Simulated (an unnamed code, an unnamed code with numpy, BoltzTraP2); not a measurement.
# MgO (Periclase): band edges, effective masses and transport, part 2 of 2

Aim: where do the bands of MgO (Periclase) have their extrema, how heavy are electrons and holes, and what Seebeck coefficient follows?

unnamed code; DFT PBEsol, scalar-relativistic, plane waves, PAW.

So far, gap on the ground-state mesh (eV): step 2 (a first look on a coarse mesh) 4.60; step 5 (k-mesh 10×10×10, smearing width 0.01 eV, other band count) 4.60.

The database entry behind the starting cell differs from later determinations by our own check (about 0.1 % long), so it need not match the best structure at ambient conditions.

## (6) Transport from the interpolated bands (continued)

Mean of the diagonal. Seebeck coefficient against p-type doping:

```csv
p-type doping (cm^-3),300 K (μV/K),600 K (μV/K),900 K (μV/K)
1.0e17,906,997,1054
1.0e18,708,799,855
3.0e18,613,704,761
1.0e19,510,601,657
3.0e19,416,506,562
1.0e20,313,403,459
3.0e20,223,310,366
1.0e21,134,213,266
```

Table of density of states by energy, zero at the valence-band maximum; read off at these points:

```csv
energy (eV),density of states (states/eV/cell)
-1.40,1.99
-1.20,2.55
-1.00,2.69
-0.80,2.82
-0.70,2.90
-0.60,2.18
-0.40,1.28
-0.20,0.749
0.00,0.099
0.20,0
0.40,0
0.60,0
0.80,0
1.00,0
1.20,0
1.40,0
1.60,0
1.80,0
2.00,0
2.20,0
2.40,0
2.60,0
2.80,0
3.00,0
3.20,0
3.40,0
3.60,0
3.80,0
4.00,0
4.20,0
4.40,0
4.60,0.00150
4.80,0.0135
5.00,0.02
5.20,0.0275
5.40,0.0360
5.60,0.0435
5.80,0.0530
6.00,0.061
```

Settings: bands on 24×24×24 points, 2526 star functions (5 a point), sums on 120×120×120; no shift of the gap.

The thermal density-of-states mass of electrons, 0.35 mₑ, agrees with 0.34 mₑ from the curvature and the valley count.

## (7) The same bands in BoltzTraP2

BoltzTraP2 reads the same dense bands, as an independent check.

This step: DFT PBEsol, scalar-relativistic, plane waves, PAW; rigid bands, constant relaxation time (BoltzTraP2 26.3.1).

Launch:

```console
$ btp2 -vv -n 4 interpolate -m 5 -e -0.15 -E 0.15 boltztrap.boltztrap
$ btp2 -vv -n 4 integrate interpolation.bt2 300:1000:300
```

The job ended after 6.8 s (4 threads of Arm Neoverse V2, shared host; peak memory 0.56 GiB; 7.6 s of CPU time).

Resolved: 1.6 or more steps of the interpolation mesh to the thermal or Fermi wavevector, and some 400 points in the thermal shell; interpolated between the rows of .condtens and .halltens to the stated doping; x, y and z agree. Transport, by row:

```csv
T (K),"doping (cm^-3, + holes)",mu - E_VBM (eV),S x (uV/K),sigma/tau x (1/(Ω m s)),kappa_e/tau x (W/(m K s)),"R_H xyz, B along z (cm³/C)",resolved by the mesh
300,-1.00e21,5.476,-13.5,5.86e19,3.99e14,-0.00601,yes
300,-3.00e20,5.031,-22.4,2.11e19,1.41e14,-0.0201,no
300,-1.00e20,4.817,-43.9,7.46e18,5.05e13,-0.0622,no
300,-3.00e19,4.696,-105.3,2.35e18,1.48e13,-0.208,no
300,-1.00e19,4.634,-169.4,7.69e17,4.85e12,-0.65,no
300,-1.00e18,4.559,-349.6,7.93e16,4.66e11,-6.34,no
300,1.00e18,0.1467,706.2,1.27e16,7.03e10,8.09,yes
300,1.00e19,0.0869,508.2,1.27e17,7.08e11,0.809,yes
300,3.00e19,0.0579,414.1,3.80e17,2.13e12,0.269,yes
300,1.00e20,0.0246,312.3,1.26e18,7.16e12,0.0807,yes
300,3.00e20,-0.0097,222.9,3.78e18,2.19e13,0.0268,yes
300,1.00e21,-0.0606,134.9,1.25e19,7.72e13,0.00802,yes
600,-1.00e21,5.472,-25,5.67e19,8.13e14,-0.0062,yes
600,-3.00e20,5.026,-47.1,2.03e19,2.82e14,-0.0208,yes
600,-1.00e20,4.807,-93.4,7.30e18,9.66e13,-0.0627,no
600,-3.00e19,4.673,-168.4,2.29e18,2.72e13,-0.209,no
600,-1.00e19,4.592,-252.9,7.67e17,8.82e12,-0.633,yes
600,-1.00e18,4.462,-445.6,7.71e16,8.71e11,-6.34,yes
600,1.00e18,0.349,798.4,1.24e16,1.38e11,7.85,yes
600,1.00e19,0.2298,600.3,1.24e17,1.39e12,0.784,yes
600,3.00e19,0.1726,505.8,3.71e17,4.19e12,0.261,yes
600,1.00e20,0.1089,402.8,1.24e18,1.40e13,0.0783,yes
600,3.00e20,0.048,310.1,3.70e18,4.24e13,0.026,yes
600,1.00e21,-0.0283,212.8,1.23e19,1.45e14,0.00774,yes
900,-1.00e21,5.466,-36.7,5.62e19,1.20e15,-0.00623,yes
900,-3.00e20,5.017,-71.7,2.00e19,4.02e14,-0.0208,yes
900,-1.00e20,4.789,-130.5,7.19e18,1.33e14,-0.0626,yes
900,-3.00e19,4.635,-215.9,2.23e18,3.86e13,-0.209,yes
900,-1.00e19,4.531,-304.6,7.50e17,1.27e13,-0.63,yes
900,-1.00e18,4.344,-500.1,7.52e16,1.26e12,-6.31,yes
900,1.00e18,0.5734,854.6,1.21e16,2.03e11,7.55,yes
900,1.00e19,0.3946,656.6,1.21e17,2.06e12,0.754,yes
900,3.00e19,0.3091,562.1,3.62e17,6.21e12,0.251,yes
900,1.00e20,0.2146,458.7,1.21e18,2.07e13,0.0753,yes
900,3.00e20,0.1262,365.2,3.61e18,6.24e13,0.025,yes
900,1.00e21,0.0218,265.3,1.20e19,2.11e14,0.00744,yes
```

Where its mesh resolves the carriers it lies within 2 µV/K of the own sums, in the mean over directions.

## (8) What came out

* gap: 4.600 eV, direct
* valence-band maximum: Γ
* conduction-band minimum: Γ
* electron masses (mₑ): 0.34, 0.34, 0.34
* hole masses along [100], from the top branch down (mₑ): 2.09, 2.09, 0.381
* hole masses along [111], from the top branch down (mₑ): 3.61, 3.61, 0.33
* Seebeck coefficient at 300 K, p-type 1e19 cm⁻³ (x, y, z): 510, 510, 510 µV/K

What this shows: MgO (Periclase) has a direct gap of 4.60 eV at this level, from Γ to Γ, with conductivity masses of 0.34 mₑ (from the curvature) for electrons and 2.2 mₑ (thermal average) for holes. The conduction valley is nearly isotropic. The valence top is 3-fold degenerate, so holes have several branches whose masses depend on direction. At 1e20 cm⁻³ and 300 K the power factor over τ is larger for holes, by a factor of 7.2; equal relaxation times are assumed, which favours heavy bands. BoltzTraP2 and the finer own interpolation differ by 0 µV/K in the median over 28 shared points, 2 at most. Between 1e17 and 1e18 cm⁻³ the Seebeck coefficient of holes falls by 198 µV/K, the (k/e) ln 10 = 198 µV/K a decade of a non-degenerate gas. Semilocal functionals usually give gaps that are too small, and light masses that are too light along with them. Without spin–orbit coupling the valence top is threefold; the coupling would split off one band and change the heavy-hole masses. Heavy hole masses rest on level differences of a few meV, which the changing plane-wave count disturbs at this cutoff; they can be off by a quarter.

Computed beside measured:

```
                 quantity  measured           PBEsol
band gap (least gap) (eV)      7.83  4.60 (-3.23 eV)
```

Measured values from arxiv:0908.1581 (2009).

Verdict: The band gap is off by -3.23 eV: a clear miss. Local and semilocal functionals usually give gaps below the measured ones. Zero-point and thermal motion shift the measured gap.

[Launcher and loader lines and one remark on files are left out of these logs.]

[Logs are printed without paths, hosts, clocks, repeated set-up lines and the standing remarks that a program may print on its own settings, such as how far it seeks lower states.]

[Hosts, paths, dates, database ids (printed as entryN), source tags and the programs' standing remarks are cut or masked in the printed files.]
